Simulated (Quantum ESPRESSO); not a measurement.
# BAs: band edges, effective masses and transport, part 2 of 5

Aim: where do the bands of BAs have their extrema, how heavy are electrons and holes, and what Seebeck coefficient follows?

Quantum ESPRESSO 7.5; DFT LDA, scalar-relativistic, plane waves, GBRV ultrasoft pseudopotentials.

So far. Step 2 (A first look on a coarse mesh): The cell starts stretched (-5.9 GPa), and the mesh shows a gap of 1.08 eV.

## Step 3: Relaxing the structure

Band edges move by tens of meV for each per cent of volume, so cell and ions are relaxed before anything is read from the bands.

Input file relax.in:

```
&CONTROL
  calculation   = 'vc-relax'
  prefix        = 'x'
  outdir        = './tmp'
  pseudo_dir    = './pseudo'
  tprnfor       = .true.
  tstress       = .true.
  forc_conv_thr = 2.0d-05
  etot_conv_thr = 1.0d-07
  nstep         = 40
/
&SYSTEM
  ibrav       = 0
  nat         = 4
  ntyp        = 2
  ecutwfc     = 40.0
  ecutrho     = 240.0
  occupations = 'fixed'
  nbnd        = 10
/
&ELECTRONS
  conv_thr         = 1.0d-11
  mixing_beta      = 0.7
  electron_maxstep = 100
/
&IONS
/
&CELL
  press_conv_thr = 0.1
/
ATOMIC_SPECIES
 B      10.8100  B.upf
 As     74.9216  As.upf
CELL_PARAMETERS angstrom
     3.390934006    0.000000000    0.000000000
    -1.695467003    2.936634992    0.000000000
     0.000000000    0.000000000    5.609546000
ATOMIC_POSITIONS crystal
 B      0.333333333   0.666666667   0.374676000
 B      0.666666667   0.333333333   0.874676000
 As     0.333333333   0.666666667   0.000323000
 As     0.666666667   0.333333333   0.500323000
K_POINTS automatic
 9 9 4 0 0 0
```

On the command line:

```console
OMP_NUM_THREADS=1 mpirun -n 4 pw.x -nk 4 -in relax.in > relax.out
```

The program printed:

```text
[banner, memory and clock lines left out]
Program PWSCF v.7.5

     Message from routine setup:
     using ibrav=0 with symmetry is DISCOURAGED, use correct ibrav instead

     G-vector sticks info

     bravais-lattice index     =            0
     lattice parameter (alat)  =       6.4079  a.u.
     unit-cell volume          =     376.9586 (a.u.)^3
     number of atoms/cell      =            4
     number of atomic types    =            2
     number of electrons       =        16.00
     number of Kohn-Sham states=           10
     kinetic-energy cutoff     =      40.0000  Ry
     charge density cutoff     =     240.0000  Ry
     scf convergence threshold =      1.0E-11
     mixing beta               =       0.7000
     number of iterations used =            8  plain     mixing
     energy convergence thresh.=      1.0E-07
     force convergence thresh. =      2.0E-05
     press convergence thresh. =      1.0E-01
     Exchange-correlation= SLA  PZ   NOGX NOGC
                           (   1   1   0   0   0   0   0)
     nstep                     =           40

     celldm(1)=   6.407937  celldm(2)=   0.000000  celldm(3)=   0.000000
     celldm(4)=   0.000000  celldm(5)=   0.000000  celldm(6)=   0.000000

     crystal axes: (cart. coord. in units of alat)
               a(1) = (   1.000000   0.000000   0.000000 )
               a(2) = (  -0.500000   0.866025   0.000000 )
               a(3) = (   0.000000   0.000000   1.654278 )

     reciprocal axes: (cart. coord. in units 2 pi/alat)
               b(1) = (  1.000000  0.577350 -0.000000 )
               b(2) = (  0.000000  1.154701  0.000000 )
               b(3) = (  0.000000 -0.000000  0.604493 )

     PseudoPot. # 1 for B  read from file:
     ./pseudo/B.upf
     Pseudo is Ultrasoft + core correction, Zval =  3.0
     Using radial grid of  781 points,  4 beta functions with:
                l(1) =   0
                l(2) =   0
                l(3) =   1
                l(4) =   1
     Q(r) pseudized with  8 coefficients,  rinner =    1.100   1.100   1.100

     PseudoPot. # 2 for As read from file:
     ./pseudo/As.upf
     Pseudo is Ultrasoft + core correction, Zval =  5.0
     Using radial grid of  875 points,  6 beta functions with:
                l(1) =   0
                l(2) =   0
                l(3) =   1
                l(4) =   1
                l(5) =   2
                l(6) =   2
     Q(r) pseudized with  8 coefficients,  rinner =    1.300   1.300   1.300
                                                       1.300   1.300

     atomic species   valence    mass     pseudopotential
     B                 3.00    10.81000     B ( 1.00)
     As                5.00    74.92160     As( 1.00)

     12 Sym. Ops. (no inversion) found ( 6 have fractional translation)

   Cartesian axes

     site n.     atom                  positions (alat units)
         1        B      tau(   1) = (  -0.0000000   0.5773503   0.6198181  )
         2        B      tau(   2) = (   0.5000000   0.2886751   1.4469569  )
         3        As     tau(   3) = (  -0.0000000   0.5773503   0.0005343  )
         4        As     tau(   4) = (   0.5000000   0.2886751   0.8276731  )

     number of k points=    36
                       cart. coord. in units 2pi/alat
        k(    1) = (   0.0000000   0.0000000   0.0000000), wk =   0.0061728
        k(    2) = (   0.0000000   0.0000000   0.1511234), wk =   0.0123457
        k(    3) = (   0.0000000   0.0000000  -0.3022467), wk =   0.0061728
        k(    4) = (   0.0000000   0.1283001   0.0000000), wk =   0.0370370
        k(    5) = (   0.0000000   0.1283001   0.1511234), wk =   0.0740741
        k(    6) = (   0.0000000   0.1283001  -0.3022467), wk =   0.0370370
        k(    7) = (   0.0000000   0.2566001   0.0000000), wk =   0.0370370
        k(    8) = (   0.0000000   0.2566001   0.1511234), wk =   0.0740741
        k(    9) = (   0.0000000   0.2566001  -0.3022467), wk =   0.0370370
        k(   10) = (   0.0000000   0.3849002   0.0000000), wk =   0.0370370
        k(   11) = (   0.0000000   0.3849002   0.1511234), wk =   0.0740741
        k(   12) = (   0.0000000   0.3849002  -0.3022467), wk =   0.0370370
        k(   13) = (   0.0000000   0.5132002   0.0000000), wk =   0.0370370
        k(   14) = (   0.0000000   0.5132002   0.1511234), wk =   0.0740741
        k(   15) = (   0.0000000   0.5132002  -0.3022467), wk =   0.0370370
        k(   16) = (   0.1111111   0.1924501   0.0000000), wk =   0.0370370
[...]
Dense  grid:    23669 G-vectors     FFT dimensions: (  32,  32,  54)

     Smooth grid:    12853 G-vectors     FFT dimensions: (  25,  25,  48)

     Initial potential from superposition of free atoms

     starting charge      15.9991, renormalised to      16.0000
     Starting wfcs are   16 randomized atomic wfcs

     per-process dynamical memory:    26.0 Mb

     Self-consistent Calculation

     iteration #  1     ecut=    40.00 Ry     beta= 0.70
     Davidson diagonalization with overlap
     ethr =  1.00E-02,  avg # of iterations =  2.1

     total energy              =     -92.30226694 Ry
     estimated scf accuracy    <       0.26744581 Ry

     iteration #  2     ecut=    40.00 Ry     beta= 0.70
     Davidson diagonalization with overlap
     ethr =  1.67E-03,  avg # of iterations =  2.4

     total energy              =     -92.37001082 Ry
     estimated scf accuracy    <       0.05828667 Ry

     iteration #  3     ecut=    40.00 Ry     beta= 0.70
     Davidson diagonalization with overlap
     ethr =  3.64E-04,  avg # of iterations =  2.4

     total energy              =     -92.37709812 Ry
     estimated scf accuracy    <       0.00178739 Ry

     iteration #  4     ecut=    40.00 Ry     beta= 0.70
     Davidson diagonalization with overlap
     c_bands:  1 eigenvalues not converged
     ethr =  1.12E-05,  avg # of iterations =  7.5

     total energy              =     -92.37838389 Ry
     estimated scf accuracy    <       0.00185421 Ry

     iteration #  5     ecut=    40.00 Ry     beta= 0.70
     Davidson diagonalization with overlap
     ethr =  1.12E-05,  avg # of iterations =  2.3

     total energy              =     -92.37890871 Ry
     estimated scf accuracy    <       0.00010485 Ry

     iteration #  6     ecut=    40.00 Ry     beta= 0.70
     Davidson diagonalization with overlap
     ethr =  6.55E-07,  avg # of iterations =  3.2

     total energy              =     -92.37891646 Ry
     estimated scf accuracy    <       0.00000975 Ry

     iteration #  7     ecut=    40.00 Ry     beta= 0.70
     Davidson diagonalization with overlap
     ethr =  6.09E-08,  avg # of iterations =  4.7

[...]
Using radial grid of  781 points,  4 beta functions with:
                l(1) =   0
                l(2) =   0
                l(3) =   1
                l(4) =   1
     Q(r) pseudized with  8 coefficients,  rinner =    1.100   1.100   1.100

     PseudoPot. # 2 for As read from file:
     ./pseudo/As.upf
     Pseudo is Ultrasoft + core correction, Zval =  5.0
     Using radial grid of  875 points,  6 beta functions with:
                l(1) =   0
                l(2) =   0
                l(3) =   1
                l(4) =   1
                l(5) =   2
                l(6) =   2
     Q(r) pseudized with  8 coefficients,  rinner =    1.300   1.300   1.300
[...]
atomic species   valence    mass     pseudopotential
     B                 3.00    10.81000     B ( 1.00)
     As                5.00    74.92160     As( 1.00)

     12 Sym. Ops. (no inversion) found ( 6 have fractional translation)

   Cartesian axes

     site n.     atom                  positions (alat units)
         1        B      tau(   1) = (  -0.0000000   0.5687844   0.6109811  )
         2        B      tau(   2) = (   0.4925817   0.2843922   1.4266048  )
         3        As     tau(   3) = (  -0.0000000   0.5687844   0.0007351  )
         4        As     tau(   4) = (   0.4925817   0.2843922   0.8163588  )

     number of k points=    36
                       cart. coord. in units 2pi/alat
[...]
k(   29) = (   0.2255689   0.3906968   0.1532569), wk =   0.0740741
        k(   30) = (   0.2255689   0.3906968  -0.3065139), wk =   0.0370370
        k(   31) = (   0.2255689   0.5209290  -0.0000000), wk =   0.0740741
        k(   32) = (   0.2255689   0.5209290   0.1532569), wk =   0.1481481
        k(   33) = (   0.2255689   0.5209290  -0.3065139), wk =   0.0740741
        k(   34) = (   0.3383533   0.5860452  -0.0000000), wk =   0.0123457
        k(   35) = (   0.3383533   0.5860452   0.1532569), wk =   0.0246914
        k(   36) = (   0.3383533   0.5860452  -0.3065139), wk =   0.0123457

     Dense  grid:    22647 G-vectors     FFT dimensions: (  32,  32,  54)

     Smooth grid:    12325 G-vectors     FFT dimensions: (  25,  25,  48)

     Initial potential from superposition of free atoms

     starting charge      15.9991, renormalised to      16.0000
     Starting wfcs are   16 randomized atomic wfcs

     per-process dynamical memory:    44.1 Mb

     Self-consistent Calculation

[...]
c_bands:  1 eigenvalues not converged
[...]
total energy              =     -92.38223591 Ry
[...]
iteration #  6     ecut=    40.00 Ry     beta= 0.70
     Davidson diagonalization with overlap
     ethr =  1.06E-08,  avg # of iterations =  8.5

     total energy              =     -92.38224119 Ry
     estimated scf accuracy    <       0.00000438 Ry

     iteration #  7     ecut=    40.00 Ry     beta= 0.70
     Davidson diagonalization with overlap
     ethr =  1.06E-08,  avg # of iterations =  2.0

     total energy              =     -92.38224105 Ry
     estimated scf accuracy    <       0.00000090 Ry

     iteration #  8     ecut=    40.00 Ry     beta= 0.70
     Davidson diagonalization with overlap
     ethr =  5.62E-09,  avg # of iterations =  2.6

     total energy              =     -92.38224129 Ry
     estimated scf accuracy    <          9.2E-10 Ry

     iteration #  9     ecut=    40.00 Ry     beta= 0.70
     Davidson diagonalization with overlap
     ethr =  5.74E-12,  avg # of iterations =  8.8

     total energy              =     -92.38224131 Ry
     estimated scf accuracy    <          9.8E-09 Ry

     iteration # 10     ecut=    40.00 Ry     beta= 0.70
     Davidson diagonalization with overlap
     ethr =  5.74E-12,  avg # of iterations =  3.6

     total energy              =     -92.38224131 Ry
     estimated scf accuracy    <          1.8E-11 Ry

     iteration # 11     ecut=    40.00 Ry     beta= 0.70
     Davidson diagonalization with overlap
     ethr =  1.14E-13,  avg # of iterations =  5.3

     total energy              =     -92.38224131 Ry
     estimated scf accuracy    <          3.2E-12 Ry

     iteration # 12     ecut=    40.00 Ry     beta= 0.70
     Davidson diagonalization with overlap
     ethr =  1.00E-13,  avg # of iterations =  1.2

     total energy              =     -92.38224131 Ry
     estimated scf accuracy    <          6.2E-13 Ry

     iteration # 13     ecut=    40.00 Ry     beta= 0.70
     Davidson diagonalization with overlap
     ethr =  1.00E-13,  avg # of iterations =  1.0

     End of self-consistent calculation

[...]
k =-0.0000-0.0000-0.3065 (  1522 PWs)   bands (ev):

[...]
k = 0.0000 0.5209 0.1533 (  1537 PWs)   bands (ev):

[...]
k = 0.1128 0.1953 0.1533 (  1553 PWs)   bands (ev):

[...]
k = 0.1128 0.3256 0.1533 (  1544 PWs)   bands (ev):

[...]
k = 0.1128 0.4558 0.1533 (  1537 PWs)   bands (ev):

[...]
k = 0.1128 0.5860-0.0000 (  1534 PWs)   bands (ev):

[...]
k = 0.1128 0.5860 0.1533 (  1535 PWs)   bands (ev):

[...]
k = 0.1128 0.5860-0.3065 (  1526 PWs)   bands (ev):

[...]
k = 0.2256 0.3907-0.0000 (  1538 PWs)   bands (ev):

[...]
k = 0.2256 0.3907 0.1533 (  1546 PWs)   bands (ev):

    -4.6455  -3.1224   0.7498   2.3594   3.3568   3.4973   4.9754   6.3051
    11.8491  12.1419

          k = 0.2256 0.3907-0.3065 (  1540 PWs)   bands (ev):

    -3.9979  -3.9979   1.3771   1.3771   3.9886   3.9886   5.4835   5.4835
    12.0169  12.0169

          k = 0.2256 0.5209-0.0000 (  1534 PWs)   bands (ev):

    -3.9190  -2.6744   0.6509   1.8684   2.3392   3.1866   4.7574   4.8437
    10.5534  13.4979

          k = 0.2256 0.5209 0.1533 (  1532 PWs)   bands (ev):

    -3.7323  -2.8104   0.2877   1.2420   2.5429   4.1593   4.3326   5.6320
    11.4786  12.5598

          k = 0.2256 0.5209-0.3065 (  1528 PWs)   bands (ev):

    -3.2583  -3.2583   0.4081   0.4081   3.2566   3.2566   5.8489   5.8489
    11.5954  11.5954

          k = 0.3384 0.5860-0.0000 (  1524 PWs)   bands (ev):

    -3.1334  -3.1334   1.3657   1.3657   1.6124   3.9518   3.9518   4.1931
    10.0481  15.1034

          k = 0.3384 0.5860 0.1533 (  1518 PWs)   bands (ev):

    -3.0461  -3.0461   0.7422   0.7422   1.8695   3.6031   4.9764   4.9764
    11.1737  13.1630

          k = 0.3384 0.5860-0.3065 (  1524 PWs)   bands (ev):

    -2.9474  -2.9474   0.2836   0.2836   2.5994   2.5994   5.9977   5.9977
    11.6369  11.6369

     highest occupied, lowest unoccupied level (ev):     8.8747    9.9573

!    total energy              =     -92.38224131 Ry
     estimated scf accuracy    <          5.2E-15 Ry

     The total energy is the sum of the following terms:
     one-electron contribution =      13.52250013 Ry
     hartree contribution      =       2.50502080 Ry
     xc contribution           =     -68.33300390 Ry
     ewald contribution        =     -40.07675833 Ry

     convergence has been achieved in  13 iterations

     Forces acting on atoms (cartesian axes, Ry/au):

     atom    1 type  1   force =     0.00000000    0.00000000    0.00000049
     atom    2 type  1   force =    -0.00000000   -0.00000000    0.00000049
     atom    3 type  2   force =    -0.00000000    0.00000000   -0.00000049
     atom    4 type  2   force =     0.00000000    0.00000000   -0.00000049

     Total force =     0.000001     Total SCF correction =     0.000000

     Computing stress (Cartesian axis) and pressure

          total   stress  (Ry/bohr**3)                   (kbar)     P=       -0.14
  -0.00000099   0.00000000  -0.00000000           -0.15        0.00       -0.00
   0.00000000  -0.00000099  -0.00000000            0.00       -0.15       -0.00
  -0.00000000  -0.00000000  -0.00000084           -0.00       -0.00       -0.12

     XML data file, charge density, pseudopotentials, collected wavefunctions
```

Wall time 20 s (4 MPI ranks of Intel Xeon Platinum 8488C (Sapphire Rapids), shared host); peak memory 0.08 GiB.

Step by step:

```csv
step,energy less that of the first step (eV),largest force (eV/Å),volume (Å³)
1,0.0000,0.0065,55.86
2,-0.0416,0.0153,54.19
3,-0.0460,0.0103,53.41
4,-0.0460,0.0048,53.46
5,-0.0460,0.0019,53.46
6,-0.0460,0.0000,53.46
7,-0.0451,0.0000,53.46
```

```csv
"conventional cell, symmetrised",before,after,change
a (Å),3.391,3.341,-1.5 %
b (Å),3.391,3.341,-1.5 %
c (Å),5.610,5.531,-1.4 %
volume (Å³/atom),13.96,13.36,-4.3 %
```

This step gave:

```yaml
free_energy: -1256.9244 eV
energy_per_atom: -314.2311 eV
volume_per_atom: 13.36 Å³
pressure: -0.01400 GPa
gap_on_the_ground_state_mesh: 1.083 eV
```

The relaxation ends with a largest force of 1.3e-5 eV/Å.

(Part 2 of 5 ends here.)

[Launcher and loader lines and one remark on files are left out of these logs.]

[Logs are printed without paths, hosts, clocks, repeated set-up lines and the standing remarks that a program may print on its own settings, such as how far it seeks lower states.]

[Hosts, paths, dates, database ids (printed as entryN), source tags and the programs' standing remarks are cut or masked in the printed files.]
